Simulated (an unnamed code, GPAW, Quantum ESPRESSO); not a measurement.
# Bilayer TlF: surface electronic structure, part 4 of 7

How far below the vacuum do the levels of bilayer TlF lie, and where along the normal do they sit? Spin–orbit coupling is left out of the bands unless a step names it.

unnamed code, Quantum ESPRESSO 7.5 and GPAW 26.7.0; DFT, LDA, plane-wave PAW, default files, scalar-relativistic (the session's first sound run).

So far, gap on the k-mesh (eV): step 2 (the crystal that the slab is cut from) 1.79.

### 6. Quantum ESPRESSO: planar potential

Level of this step: DFT, LDA, plane waves, ultrasoft GBRV pseudopotentials, scalar-relativistic (Quantum ESPRESSO).

pp.x writes the bare plus Hartree potential and average.x takes its planar mean, whose flat part in the vacuum is the vacuum level.

File pp.in:

```
&inputpp
  prefix = 'pes'
  outdir = './tmp'
  filplot = 'v.dat'
  plot_num = 11
/
```

File average.in:

```
1
v.dat
1.0
400
3
3.779
```

On the command line:

```sh
$ OMP_NUM_THREADS=1 pp.x -in pp.in > pp.out
$ OMP_NUM_THREADS=1 average.x < average.in > average.out
```

The program printed:

```text
[banner, memory and clock lines left out]
Program POST-PROC v.7.5 starts

          URL

     ./tmp/pes.save/

     IMPORTANT: XC functional enforced from input :
     Exchange-correlation= PZ
                           (   1   1   0   0   0   0   0)
     Any further DFT definition will be discarded
     Please, verify this is what you really want

     G-vector sticks info

     Check: negative core charge=   -0.000006

     negative rho (up, down):  1.025E-01 0.000E+00

     Calling punch_plot, plot_num =  11
     Writing data to file  v.dat
     Message from routine chdens:
     namelist plot not found or invalid, exiting
```

This step gave:

```yaml
ionisation_potential_upper_face: 6.120 eV
upper_vacuum_level_less_the_lowest_empty_level_kohn_sham_affinity: 2.700 eV
ionisation_potential_lower_face: 6.120 eV
```

From the valence-band maximum. The planar mean, electrostatic potential by z:

| z (Å) | planar mean, electrostatic potential (eV) |
| --- | --- |
| 0 | 6.12 |
| 1 | 6.12 |
| 2 | 6.12 |
| 3 | 6.12 |
| 4 | 6.12 |
| 5 | 6.09 |
| 6 | 5.64 |
| 7 | -1.81 |
| 8 | -7.49 |
| 9 | 5.24 |
| 10 | -7.18 |
| 11 | -2.36 |
| 12 | 5.58 |
| 13 | 6.09 |
| 14 | 6.12 |
| 15 | 6.12 |
| 16 | 6.12 |
| 17 | 6.12 |

### 7. Projected DOS and spectra

projwfc.x splits the states by atom and shell, which the spectra need, since each shell has its own cross section.

File projwfc.in:

```
&projwfc
  prefix = 'pes'
  outdir = './tmp'
  filpdos = 'pes'
  ngauss = 0
  degauss = 0.00882
  DeltaE = 0.05
  Emin = -30.16
  Emax = 11.84
/
```

On the command line:

```sh
$ OMP_NUM_THREADS=1 mpirun -n 4 projwfc.x -in projwfc.in > projwfc.out
```

The program printed:

```text
[banner, memory and clock lines left out]
Program PROJWFC v.7.5 starts

          URL

     ./tmp/pes.save/

     IMPORTANT: XC functional enforced from input :
     Exchange-correlation= PZ
                           (   1   1   0   0   0   0   0)
     Any further DFT definition will be discarded
     Please, verify this is what you really want

     Check: negative core charge=   -0.000006

     negative rho (up, down):  1.025E-01 0.000E+00

     Gaussian broadening (read from input): ngauss,degauss=   0    0.008820

     Calling projwave ....
     one sub-group per band group will be used

     linear algebra parallelized on   4 procs

  Problem Sizes
  natomwfc =           26
  nx       =           13
  nbnd     =           28
  nkstot   =           34
  npwx     =         1873
  nkb      =           52

     Atomic states used for projection
     (read from pseudopotential files):

     state #   1: atom   1 (Tl ), wfc  1 (l=2 m= 1)
     state #   2: atom   1 (Tl ), wfc  1 (l=2 m= 2)
     state #   3: atom   1 (Tl ), wfc  1 (l=2 m= 3)
     state #   4: atom   1 (Tl ), wfc  1 (l=2 m= 4)
     state #   5: atom   1 (Tl ), wfc  1 (l=2 m= 5)
     state #   6: atom   1 (Tl ), wfc  2 (l=0 m= 1)
     state #   7: atom   1 (Tl ), wfc  3 (l=1 m= 1)
     state #   8: atom   1 (Tl ), wfc  3 (l=1 m= 2)
     state #   9: atom   1 (Tl ), wfc  3 (l=1 m= 3)
     state #  10: atom   2 (F  ), wfc  1 (l=0 m= 1)
     state #  11: atom   2 (F  ), wfc  2 (l=1 m= 1)
     state #  12: atom   2 (F  ), wfc  2 (l=1 m= 2)
     state #  13: atom   2 (F  ), wfc  2 (l=1 m= 3)
     state #  14: atom   3 (Tl ), wfc  1 (l=2 m= 1)
     state #  15: atom   3 (Tl ), wfc  1 (l=2 m= 2)
     state #  16: atom   3 (Tl ), wfc  1 (l=2 m= 3)
     state #  17: atom   3 (Tl ), wfc  1 (l=2 m= 4)
     state #  18: atom   3 (Tl ), wfc  1 (l=2 m= 5)
     state #  19: atom   3 (Tl ), wfc  2 (l=0 m= 1)
     state #  20: atom   3 (Tl ), wfc  3 (l=1 m= 1)
     state #  21: atom   3 (Tl ), wfc  3 (l=1 m= 2)
     state #  22: atom   3 (Tl ), wfc  3 (l=1 m= 3)
     state #  23: atom   4 (F  ), wfc  1 (l=0 m= 1)
     state #  24: atom   4 (F  ), wfc  2 (l=1 m= 1)
     state #  25: atom   4 (F  ), wfc  2 (l=1 m= 2)
     state #  26: atom   4 (F  ), wfc  2 (l=1 m= 3)

 k =   0.0000000000  0.0000000000  0.0000000000
==== e(   1) =   -23.03595 eV ====
     psi = 0.445*[#  10]+0.445*[#  23]+0.031*[#   7]+0.031*[#  20]+0.024*[#   6]
          +0.024*[#  19]
    |psi|^2 = 1.000
==== e(   2) =   -22.80850 eV ====
     psi = 0.486*[#  10]+0.486*[#  23]+0.006*[#   1]+0.006*[#  14]+0.005*[#   7]
          +0.005*[#  20]+0.003*[#   6]+0.003*[#  19]
    |psi|^2 = 0.999
==== e(   3) =   -11.28421 eV ====
     psi = 0.498*[#   4]+0.498*[#  17]+0.002*[#   5]+0.002*[#  18]
    |psi|^2 = 1.000
==== e(   4) =   -11.25970 eV ====
     psi = 0.481*[#   1]+0.481*[#  14]+0.017*[#  11]+0.017*[#  24]+0.001*[#   5]
          +0.001*[#  18]
    |psi|^2 = 1.000
==== e(   5) =   -11.23860 eV ====
     psi = 0.498*[#   4]+0.498*[#  17]+0.002*[#   5]+0.002*[#  18]
    |psi|^2 = 1.000
==== e(   6) =   -11.10392 eV ====
     psi = 0.261*[#   3]+0.261*[#  16]+0.232*[#   2]+0.232*[#  15]+0.003*[#  13]
          +0.003*[#  26]+0.003*[#  12]+0.003*[#  25]
    |psi|^2 = 1.000
==== e(   7) =   -11.08375 eV ====
     psi = 0.263*[#   2]+0.263*[#  15]+0.233*[#   3]+0.233*[#  16]+0.002*[#  12]
          +0.002*[#  25]+0.002*[#  13]+0.002*[#  26]
    |psi|^2 = 1.000
==== e(   8) =   -11.01325 eV ====
     psi = 0.300*[#   1]+0.300*[#  14]+0.194*[#   5]+0.194*[#  18]+0.003*[#  10]
          +0.003*[#  23]+0.002*[#  11]+0.002*[#  24]
    |psi|^2 = 1.000
==== e(   9) =   -10.98692 eV ====
     psi = 0.497*[#   5]+0.497*[#  18]+0.002*[#   4]+0.002*[#  17]
    |psi|^2 = 1.000
==== e(  10) =   -10.97564 eV ====
     psi = 0.265*[#   2]+0.265*[#  15]+0.235*[#   3]+0.235*[#  16]
    |psi|^2 = 1.000
==== e(  11) =   -10.93608 eV ====
     psi = 0.265*[#   3]+0.265*[#  16]+0.235*[#   2]+0.235*[#  15]
    |psi|^2 = 1.000
==== e(  12) =   -10.91950 eV ====
     psi = 0.304*[#   5]+0.304*[#  18]+0.191*[#   1]+0.191*[#  14]+0.003*[#  10]
          +0.003*[#  23]+0.001*[#   4]+0.001*[#  17]
    |psi|^2 = 1.000
==== e(  13) =    -7.02006 eV ====
     psi = 0.291*[#   6]+0.291*[#  19]+0.183*[#  11]+0.183*[#  24]+0.022*[#   7]
          +0.022*[#  20]+0.003*[#  10]+0.003*[#  23]
    |psi|^2 = 0.999
==== e(  14) =    -6.28876 eV ====
     psi = 0.379*[#   6]+0.379*[#  19]+0.068*[#  11]+0.068*[#  24]+0.032*[#  10]
          +0.032*[#  23]+0.017*[#   7]+0.017*[#  20]+0.001*[#   1]+0.001*[#  14]

    |psi|^2 = 0.997
==== e(  15) =    -5.20631 eV ====
     psi = 0.238*[#  13]+0.238*[#  26]+0.212*[#  12]+0.212*[#  25]+0.022*[#   9]
          +0.022*[#  22]+0.020*[#   8]+0.020*[#  21]+0.003*[#   3]+0.003*[#  16]
          +0.003*[#   2]+0.003*[#  15]
    |psi|^2 = 0.998
==== e(  16) =    -5.01684 eV ====
     psi = 0.340*[#  11]+0.340*[#  24]+0.092*[#   6]+0.092*[#  19]+0.050*[#   7]
          +0.050*[#  20]+0.015*[#   1]+0.015*[#  14]
    |psi|^2 = 0.994
[...]
psi = 0.246*[#  12]+0.246*[#  25]+0.218*[#  13]+0.218*[#  26]+0.016*[#   8]
          +0.016*[#  21]+0.014*[#   9]+0.014*[#  22]+0.002*[#   2]+0.002*[#  15]
          +0.002*[#   3]+0.002*[#  16]
[...]
psi = 0.255*[#  13]+0.255*[#  26]+0.227*[#  12]+0.227*[#  25]+0.009*[#   9]
          +0.009*[#  22]+0.008*[#   8]+0.008*[#  21]
[...]
psi = 0.259*[#  12]+0.259*[#  25]+0.231*[#  13]+0.231*[#  26]+0.004*[#   8]
          +0.004*[#  21]+0.004*[#   9]+0.004*[#  22]
[...]
psi = 0.300*[#  11]+0.300*[#  24]+0.134*[#   6]+0.134*[#  19]+0.058*[#   7]
          +0.058*[#  20]+0.002*[#  10]+0.002*[#  23]+0.002*[#   1]+0.002*[#  14]

[...]
psi = 0.371*[#   7]+0.371*[#  20]+0.064*[#  11]+0.064*[#  24]+0.020*[#  10]
          +0.020*[#  23]+0.004*[#   6]+0.004*[#  19]+0.001*[#   1]+0.001*[#  14]

[...]
+0.009*[#  24]+0.002*[#  10]+0.002*[#  23]
[...]
psi = 0.012*[#   7]+0.012*[#  20]+0.004*[#  11]+0.004*[#  24]
[...]
+0.001*[#  24]
[...]
psi = 0.008*[#   7]+0.008*[#  20]+0.004*[#  11]+0.004*[#  24]
[...]
+0.016*[#  25]+0.014*[#  13]+0.014*[#  26]
[...]
+0.004*[#  25]+0.004*[#  13]+0.004*[#  26]
[...]
+0.022*[#  26]+0.019*[#  12]+0.019*[#  25]
[...]
k =   0.0000000000  0.1252178731  0.0000000000
[...]
+0.018*[#  19]+0.012*[#   9]+0.012*[#  22]
[...]
+0.004*[#   7]+0.004*[#  20]
[...]
k =   0.0000000000  0.2504357463  0.0000000000
[...]
+0.001*[#   2]+0.001*[#  15]
[...]
+0.004*[#   1]+0.004*[#  14]+0.001*[#  13]+0.001*[#  26]
[...]
+0.001*[#  13]+0.001*[#  26]
[...]
+0.002*[#  11]+0.002*[#  24]+0.002*[#  10]+0.002*[#  23]
[...]
+0.003*[#  10]+0.003*[#  23]+0.002*[#  11]+0.002*[#  24]
[...]
+0.003*[#   9]+0.003*[#  22]+0.002*[#   4]+0.002*[#  17]
[...]
+0.013*[#   7]+0.013*[#  20]+0.002*[#   4]+0.002*[#  17]
[...]
+0.014*[#   1]+0.014*[#  14]+0.002*[#  12]+0.002*[#  25]
[...]
+0.001*[#  14]
[...]
+0.001*[#  12]+0.001*[#  25]
[...]
+0.003*[#  10]+0.003*[#  23]+0.001*[#   1]+0.001*[#  14]
[...]
+0.003*[#  13]+0.003*[#  26]
[...]
+0.003*[#  11]+0.003*[#  24]
[...]
+0.006*[#  10]+0.006*[#  23]+0.002*[#   8]+0.002*[#  21]
[...]
+0.004*[#   8]+0.004*[#  21]
[...]
+0.004*[#  22]
[...]
k =   0.0000000000  0.3756536194  0.0000000000
[...]
+0.002*[#   6]+0.002*[#  19]+0.001*[#   2]+0.001*[#  15]
[...]
+0.002*[#   2]+0.002*[#  15]+0.002*[#   5]+0.002*[#  18]
[...]
+0.005*[#   4]+0.005*[#  17]
[...]
+0.002*[#  16]
[...]
+0.006*[#  24]
[...]
+0.002*[#  12]+0.002*[#  25]
[...]
+0.002*[#  24]
[...]
+0.002*[#  22]
[...]
k =   0.0000000000 -0.5008714925  0.0000000000
[...]
+0.001*[#  24]
[...]
+0.001*[#  24]
[...]
+0.003*[#  22]
[...]
+0.003*[#  22]
[...]
psi = 0.010*[#   8]+0.010*[#  21]+0.002*[#   7]+0.002*[#  20]
[...]
psi = 0.010*[#   8]+0.010*[#  21]+0.002*[#   7]+0.002*[#  20]
[...]
psi = 0.004*[#   7]+0.004*[#  20]+0.003*[#   8]+0.003*[#  21]
[...]
psi = 0.004*[#   7]+0.004*[#  20]+0.003*[#   8]+0.003*[#  21]
[...]
k =   0.1250000000  0.0073834782  0.0000000000
[...]
+0.002*[#  18]
[...]
k =   0.1250000000  0.1326013513  0.0000000000
[...]
psi = 0.495*[#   4]+0.495*[#  17]+0.002*[#   5]+0.002*[#  18]
[...]
+0.002*[#  17]
[...]
+0.009*[#  21]
[...]
k =   0.1250000000  0.2578192245  0.0000000000
[...]
k =   0.1250000000  0.3830370976  0.0000000000
[...]
psi = 0.433*[#   2]+0.433*[#  15]+0.065*[#   5]+0.065*[#  18]
[...]
k =   0.1250000000 -0.4934880143  0.0000000000
[...]
k =   0.1250000000 -0.3682701412  0.0000000000
[...]
k =   0.1250000000 -0.2430522681  0.0000000000
[...]
k =   0.1250000000 -0.1178343949  0.0000000000
[...]
psi = 0.497*[#   4]+0.497*[#  17]+0.002*[#   5]+0.002*[#  18]
[...]
psi = 0.264*[#   3]+0.264*[#  16]+0.235*[#   2]+0.235*[#  15]
[...]
k =   0.2500000000  0.0147669564  0.0000000000
[...]
+0.014*[#   1]+0.014*[
[... cut ...]
[...]
k =   0.3750000000  0.0221504346  0.0000000000
[...]
+0.003*[#  26]+0.002*[#   2]+0.002*[#  15]
[...]
+0.006*[#  24]+0.005*[#  12]+0.005*[#  25]
[...]
+0.045*[#  19]+0.035*[#  10]+0.035*[#  23]
[...]
+0.002*[#  10]+0.002*[#  23]
[...]
+0.002*[#  21]+0.001*[#   6]+0.001*[#  19]
[...]
psi = 0.313*[#   9]+0.313*[#  22]+0.007*[#  13]+0.007*[#  26]
[...]
k =   0.3750000000  0.1473683078  0.0000000000
[...]
+0.001*[#   1]+0.001*[#  14]
[...]
+0.001*[#  26]+0.001*[#   9]+0.001*[#  22]
[...]
+0.002*[#  12]+0.002*[#  25]+0.002*[#   2]+0.002*[#  15]
[...]
+0.001*[#  23]+0.001*[#  13]+0.001*[#  24]+0.001*[#  26]
[...]
+0.003*[#  11]+0.003*[#  24]
[...]
+0.002*[#  11]+0.002*[#  24]+0.001*[#  10]+0.001*[#  23]
[...]
+0.004*[#   2]+0.004*[#  15]+0.004*[#   4]+0.004*[#  17]
[...]
+0.002*[#   5]+0.002*[#  18]
[...]
+0.004*[#  22]
[...]
+0.001*[#  14]
[...]
+0.002*[#  19]+0.002*[#   9]+0.002*[#  22]
[...]
+0.001*[#  18]+0.001*[#   9]+0.001*[#  22]
[...]
+0.001*[#  23]
[...]
+0.002*[#  24]
[...]
+0.003*[#   9]+0.003*[#  22]+0.002*[#  10]+0.002*[#  23]
[...]
+0.007*[#  13]+0.007*[#  26]
[...]
+0.002*[#  24]+0.002*[#   8]+0.002*[#  21]
[...]
+0.004*[#  26]
[...]
+0.002*[#   8]+0.002*[#  21]
[...]
==== e(  28) =     5.71501 eV ====
     psi = 0.249*[#   9]+0.249*[#  22]+0.075*[#   7]+0.075*[#  20]+0.009*[#  12]
[...]
+0.004*[#  13]+0.004*[#  26]
    |psi|^2 = 0.702

 k =   0.3750000000  0.2725861809  0.0000000000
==== e(   1) =   -22.89463 eV ====
     psi = 0.455*[#  10]+0.455*[#  23]+0.019*[#   8]+0.019*[#  21]+0.012*[#   7]
[...]
+0.002*[#   1]+0.002*[#  14]+0.001*[#   5]+0.001*[#  18]
    |psi|^2 = 1.000
==== e(   2) =   -22.85898 eV ====
     psi = 0.469*[#  10]+0.469*[#  23]+0.015*[#   8]+0.015*[#  21]+0.007*[#   7]
[...]
+0.002*[#   6]+0.002*[#  19]+0.001*[#   5]+0.001*[#  18]
    |psi|^2 = 0.999
==== e(   3) =   -11.21431 eV ====
     psi = 0.233*[#   5]+0.233*[#  18]+0.128*[#   2]+0.128*[#  15]+0.101*[#   3]
          +0.101*[#  16]+0.023*[#   1]+0.023*[#  14]+0.006*[#  13]+0.006*[#  26]
          +0.004*[#  11]+0.004*[#  24]+0.003*[#  12]+0.003*[#  25]+0.001*[#   4]
          +0.001*[#  17]
    |psi|^2 = 1.000
==== e(   4) =   -11.19896 eV ====
     psi = 0.255*[#   2]+0.255*[#  15]+0.156*[#   3]+0.156*[#  16]+0.049*[#   5]
          +0.049*[#  18]+0.031*[#   4]+0.031*[#  17]+0.005*[#  13]+0.005*[#  26]
          +0.002*[#  12]+0.002*[#  25]+0.001*[#   9]+0.001*[#  22]
    |psi|^2 = 1.000
==== e(   5) =   -11.13941 eV ====
     psi = 0.240*[#   5]+0.240*[#  18]+0.177*[#   1]+0.177*[#  14]+0.056*[#   4]
          +0.056*[#  17]+0.011*[#   2]+0.011*[#  15]+0.005*[#  11]+0.005*[#  24]
          +0.004*[#  12]+0.004*[#  25]+0.004*[#   3]+0.004*[#  16]+0.002*[#  13]
          +0.002*[#  26]
    |psi|^2 = 1.000
==== e(   6) =   -11.11210 eV ====
     psi = 0.317*[#   1]+0.317*[#  14]+0.114*[#   4]+0.114*[#  17]+0.038*[#   2]
          +0.038*[#  15]+0.014*[#   3]+0.014*[#  16]+0.005*[#   5]+0.005*[#  11]
          +0.005*[#  18]+0.005*[#  24]+0.003*[#  12]+0.003*[#  25]+0.001*[#   9]
          +0.001*[#  22]
    |psi|^2 = 1.000
==== e(   7) =   -11.04590 eV ====
     psi = 0.229*[#   4]+0.229*[#  17]+0.132*[#   5]+0.132*[#  18]+0.081*[#   2]
          +0.081*[#  15]+0.052*[#   1]+0.052*[#  14]+0.002*[#   3]+0.002*[#  16]
          +0.002*[#  10]+0.002*[#  23]
    |psi|^2 = 1.000
==== e(   8) =
```

Numbers from this step:

| Property | Result |
| --- | --- |
| gap from the DOS mesh | 3.42 eV |
| share of occupied states in no projected shell | 0.0017 of the occupied states in the window |

This run's widths, added to any smearing of the DOS itself: Gaussian 0.3 eV, Lorentzian 0.1 eV plus 0.03 an eV of depth. The intensity by binding energy, zero at the valence-band maximum; values in % of the maximum within 13 eV:

```
binding energy (eV)  21.2 eV  150 eV  400 eV  1486.7 eV  5414.7 eV
                 -1    0.600   0.624   0.333     0.0793     0.0901
                  0     20.6    17.8    9.32       1.18       2.04
                  1     10.6    10.1    4.78      0.477      0.657
                  2     87.9    87.9    35.6       1.59      0.993
                  3     25.9    24.7    10.4      0.714      0.670
                  4     16.8    16.0    8.77       1.26       1.82
                  5     6.24    6.29    3.51      0.778       1.01
                  6    0.672    1.42    1.10      0.785      0.800
                  7    0.303    2.33    2.20       2.03       2.04
                  8        -    17.4    17.5       17.4       17.4
                  9        -    37.7    37.5       37.4       37.4
                 10        -    2.78    2.75       2.64       2.64
                 11        -    1.02    1.00      0.887      0.883
                 12        -   0.585   0.584      0.449      0.443
                 13        -   0.431   0.442      0.278      0.270
                 14        -   0.382   0.408      0.197      0.186
                 15        -   0.399   0.445      0.158      0.142
                 16        -   0.489   0.569      0.144      0.121
                 17        -   0.717   0.861      0.159      0.119
                 18        -    1.32    1.62      0.232      0.152
                 19        -    3.66    4.55      0.551      0.321
                 20        -    27.4    34.2       3.87       2.12
```

Spectra as before, but with a recipe of its own (widths, and in some runs the light), which changes peak heights and what is resolved: Gaussian 0.3 eV, Lorentzian 0.1 eV plus 0.03 times the binding energy, linear light, analyser at 30°, emission 30° from the normal, Fermi edge at 77 K; some photon energies differ too.

(Part 4 of 7 ends here.)

[Logs are printed without paths, hosts, clocks, repeated set-up lines and the standing remarks that a program may print on its own settings, such as how far it seeks lower states.]

[Hosts, paths, dates, database ids (printed as entryN), source tags and the programs' standing remarks are cut or masked in the printed files.]

[Maps of the electrostatic potential energy from the unnamed code leave out the sawtooth potential of an applied field or a dipole correction, so their vacuum need not be flat; work functions include it.]
